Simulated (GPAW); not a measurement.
**GaP: convergence and level of theory in optics**

How far do the settings move the optical read-outs of GaP?

Main program and level: GPAW 26.7.0; DFT, PBE, plane-wave PAW (GPAW data sets), scalar-relativistic, RPA, optical limit.

## (1) The structure

Symmetry: F-43m, No. 216, cubic system. Conventional cell: a = 5.451 Å, b = 5.451 Å, c = 5.451 Å, α = 90.00°, β = 90.00°, γ = 90.00°. Nearest to Ga lie 4 P at 2.36 Å. Nearest to P lie 4 Ga at 2.36 Å. Farther neighbours are not listed.

Structure file:

```xyz
2
Lattice="0.0000 2.7252 2.7252 2.7252 0.0000 2.7252 2.7252 2.7252 0.0000" Properties=species:S:1:pos:R:3 pbc="T T T"
Ga    0.0000    0.0000    0.0000
P     4.0879    4.0879    4.0879
```

## (2) Bands for the response

At the fixed density, many empty bands are solved on the mesh of the response, since the spectrum sums over them.

This step: DFT, PBE, plane-wave PAW (GPAW data sets), scalar-relativistic, bands at fixed density (GPAW 26.7.0).

Input file nscf.py:

```python
from ase.dft.bandgap import bandgap
from gpaw import GPAW, FermiDirac

calc = GPAW('gs.gpw').fixed_density(kpts={'size': (13, 13, 13), 'gamma': True}, nbands=34, convergence={'bands': 28},
                                    occupations=FermiDirac(0.001), txt='nscf.txt')
print('gap (eV)', bandgap(calc, output=None)[0])
print('direct gap (eV)', bandgap(calc, direct=True, output=None)[0])
print('top band over the Fermi level (eV)', min(calc.get_eigenvalues(kpt=k)[27] for k in range(len(calc.get_ibz_k_points()))) - calc.get_fermi_level())
calc.write('full.gpw', mode='all')
```

The run is started by

```sh
OMP_NUM_THREADS=1 python nscf.py
```

Numbers of over 12 decimals in the logs are rounded to 6 here.

What it wrote:

```text
Diagonalizing LCAO Hamiltonian
Converting LCAO to pw mode
convergence criteria:
- Maximum integral of absolute [eigenst]ate change: 4e-08 eV^2 / valence electron
maximum number of iterations: 150

SCF iterations
|iter     |      energy | eigst |  dens |
|iter:   1||             | +3.62 |       |
|iter:   2||             | +1.86 |       |
|iter:   3||             | -0.20 |       |
[...]
|iter:   7||             | -6.36 |       |
|iter:   8||             | -7.21 |       |
|iter:   9||             | -7.92c|       |
SCF steps: 9
  __  _  _
 | _ |_)|_||  |
 |__||  | ||/\| - 26.7.0

Versions:
  Python: 3.12.14
  ASE:    3.29.0
  Numpy:  2.5.5
  Scipy:  1.18.1
  Libxc:  7.0.0

Input parameters:
  mode=PW(ecut=550.0),
  convergence={'bands': 28},
  gpts=array([21, 21, 21]),
  kpts=MonkhorstPack(size=(13, 13, 13), gamma=True),
  maxiter=150,
  nbands=34,
  occupations=Occupations(name='fermi-dirac', width=0.001, fixmagmom=False),
  parallel={},
  xc=XC(name='PBE')

--- standard output ---
gap (eV) 1.633598
direct gap (eV) 1.894894
top band over the Fermi level (eV) 28.831290
```

The job ended after 61 s (1 thread of Arm Neoverse V1, shared host; peak memory 0.21 GiB).

Read-outs, printed or worked out from the files:

- gap on the k-mesh: 1.634 eV
- direct gap on the mesh: 1.895 eV

## (3) Dielectric function, RPA

Local fields let the induced charge screen the field inside the cell, which as a rule lowers ε, most along directions where the density is uneven.

This step: DFT, PBE, plane-wave PAW (GPAW data sets), scalar-relativistic, RPA, optical limit (GPAW 26.7.0).

Input file df.py:

```python
from gpaw.response.df import DielectricFunction

df = DielectricFunction('full.gpw', frequencies={'type': 'nonlinear', 'domega0': 0.03, 'omega2': 8},
                        ecut=70,
                        eta=0.12,
                        nbands=28,
                        txt='df.txt')
for direction in ['x']:
    df.get_dielectric_function(xc='RPA', direction=direction, filename=f'df_{direction}.csv')
```

The run is started by

```sh
OMP_NUM_THREADS=1 python df.py
```

What it wrote:

```text
Using integrator: PointIntegrator
NonLinearFrequencyDescriptor(from 0.000 to 46.548 eV, 456 points)
Nonperiodic BCs:  [False False False]
Using integrator: PointIntegrator
NonLinearFrequencyDescriptor(from 0.000 to 46.548 eV, 456 points)
Nonperiodic BCs:  [False False False]

Calculating chi0 body with:
    Ground state adapter containing:
    Number of spins: 1
    Number of kpoints: 2197
    Number of irreducible kpoints: 84
    Number of completely occupied states: 4
    Number of partially occupied states: 4

    Linear response parametrization:
    q_c: [0.0, 0.0, 0.0]
[...]
Calculating chi0 optical extensions with:
    Ground state adapter containing:
    Number of spins: 1
    Number of kpoints: 2197
    Number of irreducible kpoints: 84
    Number of completely occupied states: 4
    Number of partially occupied states: 4

    Linear response parametrization:
    Number of frequency points: 456
    Planewave cutoff: 70.0
    Number of bands: 28
    Number of planewaves: 59
    Broadening (eta): 0.12
Integrating chi0 head and wings.

Symmetries of q_c:
    Direct symmetries (Uq -> q): 24
    Indirect symmetries (TUq -> q): 24
In total 48 allowed symmetries.

84 groups of equivalent kpoints. 96.176604% reduction.

Integral kind: spectral function wings
```

Wall time 7.9 s (1 thread); peak memory 0.27 GiB.

Numbers from this step:

```
electronic dielectric constant ε∞, mean over x, y and z (by symmetry where fewer were run) : 9.401
main peak of Im epsilon, first axis                                                        : 4.462 eV
```

The Im ε, E ∥ x has structure finer than the step of the table below, so its rows give means over 0.5 eV, whole bins alone (the curve runs from 0 to 14.0 eV). Peaks (eV: height): 2.86: 10.1, 4.47: 21.8, 5.08: 19.6, 6.66: 8.99.

Values under the direct gap are tails of Lorentzian lines. Table of Im ε, E ∥ x by photon energy; means over each step:

| photon energy (eV) | Im ε, E ∥ x |
| --- | --- |
| 0.5 | 0.0629 |
| 1.0 | 0.147 |
| 1.5 | 0.338 |
| 2.0 | 0.950 |
| 2.5 | 3.13 |
| 3.0 | 8.45 |
| 3.5 | 9.95 |
| 4.0 | 13.9 |
| 4.5 | 18.1 |
| 5.0 | 17.1 |
| 5.5 | 9.84 |
| 6.0 | 7.74 |
| 6.5 | 7.57 |
| 7.0 | 4.87 |
| 7.5 | 3.55 |
| 8.0 | 2.71 |
| 8.5 | 2.45 |
| 9.0 | 2.37 |
| 9.5 | 1.86 |
| 10.0 | 1.69 |
| 10.5 | 1.44 |
| 11.0 | 1.21 |
| 11.5 | 0.993 |
| 12.0 | 0.812 |
| 12.5 | 0.740 |
| 13.0 | 0.597 |
| 13.5 | 0.545 |

## (4) Scissors of 2 eV

A scissors shift moves all empty bands up rigidly, as a cheap stand-in for the quasiparticle correction.

df.py, as its differences from that of step 3:

```diff
@@ -6,2 +6,3 @@
                         nbands=28,
+                        eshift=2,
                         txt='df.txt')
```

The run is started by

```sh
OMP_NUM_THREADS=1 python df.py
```

What it wrote:

```text
Using integrator: PointIntegrator
NonLinearFrequencyDescriptor(from 0.000 to 46.548 eV, 456 points)
Nonperiodic BCs:  [False False False]
Using integrator: PointIntegrator
NonLinearFrequencyDescriptor(from 0.000 to 46.548 eV, 456 points)
Nonperiodic BCs:  [False False False]

Calculating chi0 body with:
    Ground state adapter containing:
    Number of spins: 1
    Number of kpoints: 2197
    Number of irreducible kpoints: 84
    Number of completely occupied states: 4
    Number of partially occupied states: 4

    Linear response parametrization:
    q_c: [0.0, 0.0, 0.0]
[...]
Calculating chi0 optical extensions with:
    Ground state adapter containing:
    Number of spins: 1
    Number of kpoints: 2197
    Number of irreducible kpoints: 84
    Number of completely occupied states: 4
    Number of partially occupied states: 4

    Linear response parametrization:
    Number of frequency points: 456
    Planewave cutoff: 70.0
    Number of bands: 28
    Number of planewaves: 59
    Broadening (eta): 0.12
Integrating chi0 head and wings.

Symmetries of q_c:
    Direct symmetries (Uq -> q): 24
    Indirect symmetries (TUq -> q): 24
In total 48 allowed symmetries.

84 groups of equivalent kpoints. 96.176604% reduction.

Integral kind: spectral function wings
```

Run time: 7.9 s. Hardware: 1 thread; peak memory 0.27 GiB.

Numbers from this step:

- electronic dielectric constant ε∞, mean over x, y and z (by symmetry where fewer were run): 6.894
- main peak of Im epsilon, first axis: 6.460 eV

The Im ε has structure finer than the step of the table below, so its rows give means over 0.5 eV, whole bins alone (the curve runs from 0 to 14.0 eV). Peaks (eV: height): base run 2.86: 10.1, 4.47: 21.8, 5.08: 19.6, 6.66: 8.99; scissors of 2 eV 6.44: 21.8, 7.10: 19.8, 8.64: 9.13.

The runs together. Table of Im ε by photon energy; means over each step:

| photon energy (eV) | base run | scissors of 2 eV |
| --- | --- | --- |
| 0.5 | 0.0629 | 0.0171 |
| 1.0 | 0.147 | 0.0358 |
| 1.5 | 0.338 | 0.0581 |
| 2.0 | 0.950 | 0.0870 |
| 2.5 | 3.13 | 0.129 |
| 3.0 | 8.45 | 0.199 |
| 3.5 | 9.95 | 0.381 |
| 4.0 | 13.9 | 0.990 |
| 4.5 | 18.1 | 3.18 |
| 5.0 | 17.1 | 8.51 |
| 5.5 | 9.84 | 10.0 |
| 6.0 | 7.74 | 14.1 |
| 6.5 | 7.57 | 18.3 |
| 7.0 | 4.87 | 17.3 |
| 7.5 | 3.55 | 10.0 |
| 8.0 | 2.71 | 7.87 |
| 8.5 | 2.45 | 7.71 |
| 9.0 | 2.37 | 5.02 |
| 9.5 | 1.86 | 3.65 |
| 10.0 | 1.69 | 2.79 |
| 10.5 | 1.44 | 2.52 |
| 11.0 | 1.21 | 2.44 |
| 11.5 | 0.993 | 1.93 |
| 12.0 | 0.812 | 1.76 |
| 12.5 | 0.740 | 1.49 |
| 13.0 | 0.597 | 1.25 |
| 13.5 | 0.545 | 1.04 |

ε∞ goes from 9.40 to 6.89 and the main peak goes from 4.46 to 6.46 eV, at about the same cost with the bands' step included (this step alone took 7.9 s, against 7.9 s).

## (5) Scissors of 3 eV

df.py, as its differences from that of step 4:

```diff
@@ -6,3 +6,3 @@
                         nbands=28,
-                        eshift=2,
+                        eshift=3,
                         txt='df.txt')
```

The run is started by

```sh
OMP_NUM_THREADS=1 python df.py
```

What it wrote:

```text
Using integrator: PointIntegrator
NonLinearFrequencyDescriptor(from 0.000 to 46.548 eV, 456 points)
Nonperiodic BCs:  [False False False]
Using integrator: PointIntegrator
NonLinearFrequencyDescriptor(from 0.000 to 46.548 eV, 456 points)
Nonperiodic BCs:  [False False False]

Calculating chi0 body with:
    Ground state adapter containing:
    Number of spins: 1
    Number of kpoints: 2197
    Number of irreducible kpoints: 84
    Number of completely occupied states: 4
    Number of partially occupied states: 4

    Linear response parametrization:
    q_c: [0.0, 0.0, 0.0]
[...]
Calculating chi0 optical extensions with:
    Ground state adapter containing:
    Number of spins: 1
    Number of kpoints: 2197
    Number of irreducible kpoints: 84
    Number of completely occupied states: 4
    Number of partially occupied states: 4

    Linear response parametrization:
    Number of frequency points: 456
    Planewave cutoff: 70.0
    Number of bands: 28
    Number of planewaves: 59
    Broadening (eta): 0.12
Integrating chi0 head and wings.

Symmetries of q_c:
    Direct symmetries (Uq -> q): 24
    Indirect symmetries (TUq -> q): 24
In total 48 allowed symmetries.

84 groups of equivalent kpoints. 96.176604% reduction.

Integral kind: spectral function wings
```

It took 7.9 s on 1 thread; peak memory 0.27 GiB.

Read-outs, printed or worked out from the files:

* electronic dielectric constant ε∞, mean over x, y and z (by symmetry where fewer were run): 6.153
* main peak of Im epsilon, first axis: 7.459 eV

The Im ε has structure finer than the step of the table below, so its rows give means over 0.5 eV, whole bins alone (the curve runs from 0 to 14.0 eV). Peaks (eV: height): base run 2.86: 10.1, 4.47: 21.8, 5.08: 19.6, 6.66: 8.99; scissors of 3 eV 5.87: 10.1, 7.44: 21.8, 8.09: 19.8, 9.62: 9.08.

The runs together. Im ε against photon energy; means over each step:

| photon energy (eV) | base run | scissors of 3 eV |
| --- | --- | --- |
| 0.5 | 0.0629 | 0.0108 |
| 1.0 | 0.147 | 0.0224 |
| 1.5 | 0.338 | 0.0353 |
| 2.0 | 0.950 | 0.0509 |
| 2.5 | 3.13 | 0.0707 |
| 3.0 | 8.45 | 0.0978 |
| 3.5 | 9.95 | 0.138 |
| 4.0 | 13.9 | 0.207 |
| 4.5 | 18.1 | 0.389 |
| 5.0 | 17.1 | 1.00 |
| 5.5 | 9.84 | 3.20 |
| 6.0 | 7.74 | 8.51 |
| 6.5 | 7.57 | 10.1 |
| 7.0 | 4.87 | 14.1 |
| 7.5 | 3.55 | 18.3 |
| 8.0 | 2.71 | 17.3 |
| 8.5 | 2.45 | 10.1 |
| 9.0 | 2.37 | 7.92 |
| 9.5 | 1.86 | 7.76 |
| 10.0 | 1.69 | 5.06 |
| 10.5 | 1.44 | 3.68 |
| 11.0 | 1.21 | 2.82 |
| 11.5 | 0.993 | 2.55 |
| 12.0 | 0.812 | 2.47 |
| 12.5 | 0.740 | 1.95 |
| 13.0 | 0.597 | 1.78 |
| 13.5 | 0.545 | 1.51 |

ε∞ goes from 9.40 to 6.15 and the main peak goes from 4.46 to 7.46 eV, at about the same cost with the bands' step included (this step alone took 7.9 s, against 7.9 s).

## (6) ALDA kernel

ALDA on top of RPA lets exchange and correlation respond too.

This step: DFT, PBE, plane-wave PAW (GPAW data sets), scalar-relativistic, linear-response TDDFT with the ALDA kernel, optical limit (GPAW 26.7.0).

Input file df.py:

```python
from gpaw.response.df import DielectricFunction

df = DielectricFunction('full.gpw', frequencies={'type': 'nonlinear', 'domega0': 0.03, 'omega2': 8},
                        ecut=70,
                        eta=0.12,
                        nbands=28,
                        txt='df.txt')
for direction in ['x']:
    df.get_dielectric_function(xc='ALDA', direction=direction, filename=f'df_{direction}.csv')
```

The run is started by

```sh
OMP_NUM_THREADS=1 python df.py
```

What it wrote:

```text
Using integrator: PointIntegrator
NonLinearFrequencyDescriptor(from 0.000 to 46.548 eV, 456 points)
Nonperiodic BCs:  [False False False]
Using integrator: PointIntegrator
NonLinearFrequencyDescriptor(from 0.000 to 46.548 eV, 456 points)
Nonperiodic BCs:  [False False False]

Calculating chi0 body with:
    Ground state adapter containing:
    Number of spins: 1
    Number of kpoints: 2197
    Number of irreducible kpoints: 84
    Number of completely occupied states: 4
    Number of partially occupied states: 4

    Linear response parametrization:
    q_c: [0.0, 0.0, 0.0]
[...]
Calculating chi0 optical extensions with:
    Ground state adapter containing:
    Number of spins: 1
    Number of kpoints: 2197
    Number of irreducible kpoints: 84
    Number of completely occupied states: 4
    Number of partially occupied states: 4

    Linear response parametrization:
    Number of frequency points: 456
    Planewave cutoff: 70.0
    Number of bands: 28
    Number of planewaves: 59
    Broadening (eta): 0.12
Integrating chi0 head and wings.

Symmetries of q_c:
    Direct symmetries (Uq -> q): 24
    Indirect symmetries (TUq -> q): 24
In total 48 allowed symmetries.

84 groups of equivalent kpoints. 96.176604% reduction.

Integral kind: spectral function wings
```

The job ended after 9.2 s (1 thread; peak memory 0.55 GiB).

This step gave:

```
electronic dielectric constant ε∞, mean over x, y and z (by symmetry where fewer were run) : 9.912
main peak of Im epsilon, first axis                                                        : 4.449 eV
```

The Im ε has structure finer than the step of the table below, so its rows give means over 0.5 eV, whole bins alone (the curve runs from 0 to 14.0 eV). Peaks (eV: height): base run 2.86: 10.1, 4.47: 21.8, 5.08: 19.6, 6.66: 8.99; ALDA kernel 2.86: 11.1, 4.47: 23.4, 5.08: 19.9, 6.60: 8.79.

The runs together. Im ε against photon energy; means over each step:

| photon energy (eV) | base run | ALDA kernel |
| --- | --- | --- |
| 0.5 | 0.0629 | 0.0685 |
| 1.0 | 0.147 | 0.160 |
| 1.5 | 0.338 | 0.368 |
| 2.0 | 0.950 | 1.03 |
| 2.5 | 3.13 | 3.46 |
| 3.0 | 8.45 | 9.34 |
| 3.5 | 9.95 | 11.2 |
| 4.0 | 13.9 | 15.8 |
| 4.5 | 18.1 | 19.5 |
| 5.0 | 17.1 | 17.7 |
| 5.5 | 9.84 | 9.60 |
| 6.0 | 7.74 | 7.74 |
| 6.5 | 7.57 | 7.64 |
| 7.0 | 4.87 | 4.56 |
| 7.5 | 3.55 | 3.45 |
| 8.0 | 2.71 | 2.62 |
| 8.5 | 2.45 | 2.43 |
| 9.0 | 2.37 | 2.33 |
| 9.5 | 1.86 | 1.81 |
| 10.0 | 1.69 | 1.69 |
| 10.5 | 1.44 | 1.37 |
| 11.0 | 1.21 | 1.18 |
| 11.5 | 0.993 | 0.940 |
| 12.0 | 0.812 | 0.766 |
| 12.5 | 0.740 | 0.707 |
| 13.0 | 0.597 | 0.557 |
| 13.5 | 0.545 | 0.524 |

ε∞ goes from 9.40 to 9.91 and the main peak goes from 4.46 to 4.45 eV, at about the same cost with the bands' step included (this step alone took 9.2 s, against 7.9 s).

## (7) ALDA kernel with scissors of 0.5 eV

df.py, as its differences from that of step 6:

```diff
@@ -6,2 +6,3 @@
                         nbands=28,
+                        eshift=0.5,
                         txt='df.txt')
```

The run is started by

```sh
OMP_NUM_THREADS=1 python df.py
```

What it wrote:

```text
Using integrator: PointIntegrator
NonLinearFrequencyDescriptor(from 0.000 to 46.548 eV, 456 points)
Nonperiodic BCs:  [False False False]
Using integrator: PointIntegrator
NonLinearFrequencyDescriptor(from 0.000 to 46.548 eV, 456 points)
Nonperiodic BCs:  [False False False]

Calculating chi0 body with:
    Ground state adapter containing:
    Number of spins: 1
    Number of kpoints: 2197
    Number of irreducible kpoints: 84
    Number of completely occupied states: 4
    Number of partially occupied states: 4

    Linear response parametrization:
    q_c: [0.0, 0.0, 0.0]
[...]
Calculating chi0 optical extensions with:
    Ground state adapter containing:
    Number of spins: 1
    Number of kpoints: 2197
    Number of irreducible kpoints: 84
    Number of completely occupied states: 4
    Number of partially occupied states: 4

    Linear response parametrization:
    Number of frequency points: 456
    Planewave cutoff: 70.0
    Number of bands: 28
    Number of planewaves: 59
    Broadening (eta): 0.12
Integrating chi0 head and wings.

Symmetries of q_c:
    Direct symmetries (Uq -> q): 24
    Indirect symmetries (TUq -> q): 24
In total 48 allowed symmetries.

84 groups of equivalent kpoints. 96.176604% reduction.

Integral kind: spectral function wings
```

Wall time 9.3 s (1 thread); peak memory 0.55 GiB.

This step gave:

| Quantity | Value |
| --- | --- |
| electronic dielectric constant ε∞, mean over x, y and z (by symmetry where fewer were run) | 9.005 |
| main peak of Im epsilon, first axis | 4.948 eV |

(Continued in part 2 of 2.)

[Machine, clock and banner lines and Python warnings are left out of the logs.]

[Logs are printed without paths, hosts, clocks, repeated set-up lines and the standing remarks that a program may print on its own settings, such as how far it seeks lower states.]

[Hosts, paths, dates, database ids (printed as entryN), source tags and the programs' standing remarks are cut or masked in the printed files.]
